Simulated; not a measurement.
**InP (F-43m): how ε∞ follows the gap**

The empty bands of InP (F-43m) are shifted up rigidly by Δ, and ε∞ is computed for each shift.

The structure is cubic, space group F-43m (No. 216). The conventional cell has a = 5.861 Å, b = 5.861 Å, c = 5.861 Å, α = 90.00°, β = 90.00°, γ = 90.00°. Around In on site a lie 4 P at 2.54 Å. P on site c has 4 In at 2.54 Å as nearest neighbours.

Method: PBE, independent particles, k-mesh 8×8×8 with interpolation inside its cells, Gaussian parameter 0.1 eV.

Launch of the response step: `dft run input.yaml --threads 4 --pin off --max-ram 8192MiB --backend cpu --events-out ev --progress --plain --runs-dir out`. The series took 67 s in all, on 4 threads of Intel(R) Xeon(R) Processor @ 2.50GHz (Skylake/Cascade Lake) (shared host).

| Δ (eV) | ε∞ |
| --- | --- |
| 0.00 | 11.395 |
| 0.40 | 10.289 |
| 0.80 | 9.439 |
| 1.20 | 8.755 |
| 1.60 | 8.186 |
| 2.00 | ? |

With one effective transition at E₀ and fixed dipole strength, ε∞ − 1 = A/(E₀ + Δ), so 1/(ε∞ − 1) is linear in Δ.

Working, on the rows shown:

| x = Δ (eV) | y = 1/(ε∞ − 1) |
| --- | --- |
| 0 | 0.0962001 |
| 0.4 | 0.107654 |
| 0.8 | 0.118497 |
| 1.2 | 0.128949 |
| 1.6 | 0.139159 |

Means: x̄ = 0.8, ȳ = 0.11809. Σ(x − x̄)(y − ȳ) = 0.04289, Σ(x − x̄)² = 1.6. Slope = 0.04289 / 1.6 = 0.0268; intercept = ȳ − slope · x̄ = 0.096649. Turned back into ε∞, the line misses the rows shown by at most 0.048.

Predict the last column of the withheld row from the fit.

At x = 2 the line gives y = 0.15026, that is 7.655. The run gave 7.704, so the extrapolation is off by 0.049, 1.3 % of the range in the table.

Refitted with all rows, the slope is 0.02641 and the intercept 0.096857. These give E₀ = intercept/slope = 3.7 eV, far above the least direct gap of 0.71 eV: most of the screening comes from transitions well over the edge. Over the first step ε∞ falls by 24 % per eV. The cell comes from an older database entry, whose edges can be off by a per cent or so. Excitons are left out and so are local fields; PBE gaps are as a rule too small. Spin-orbit coupling is left out.
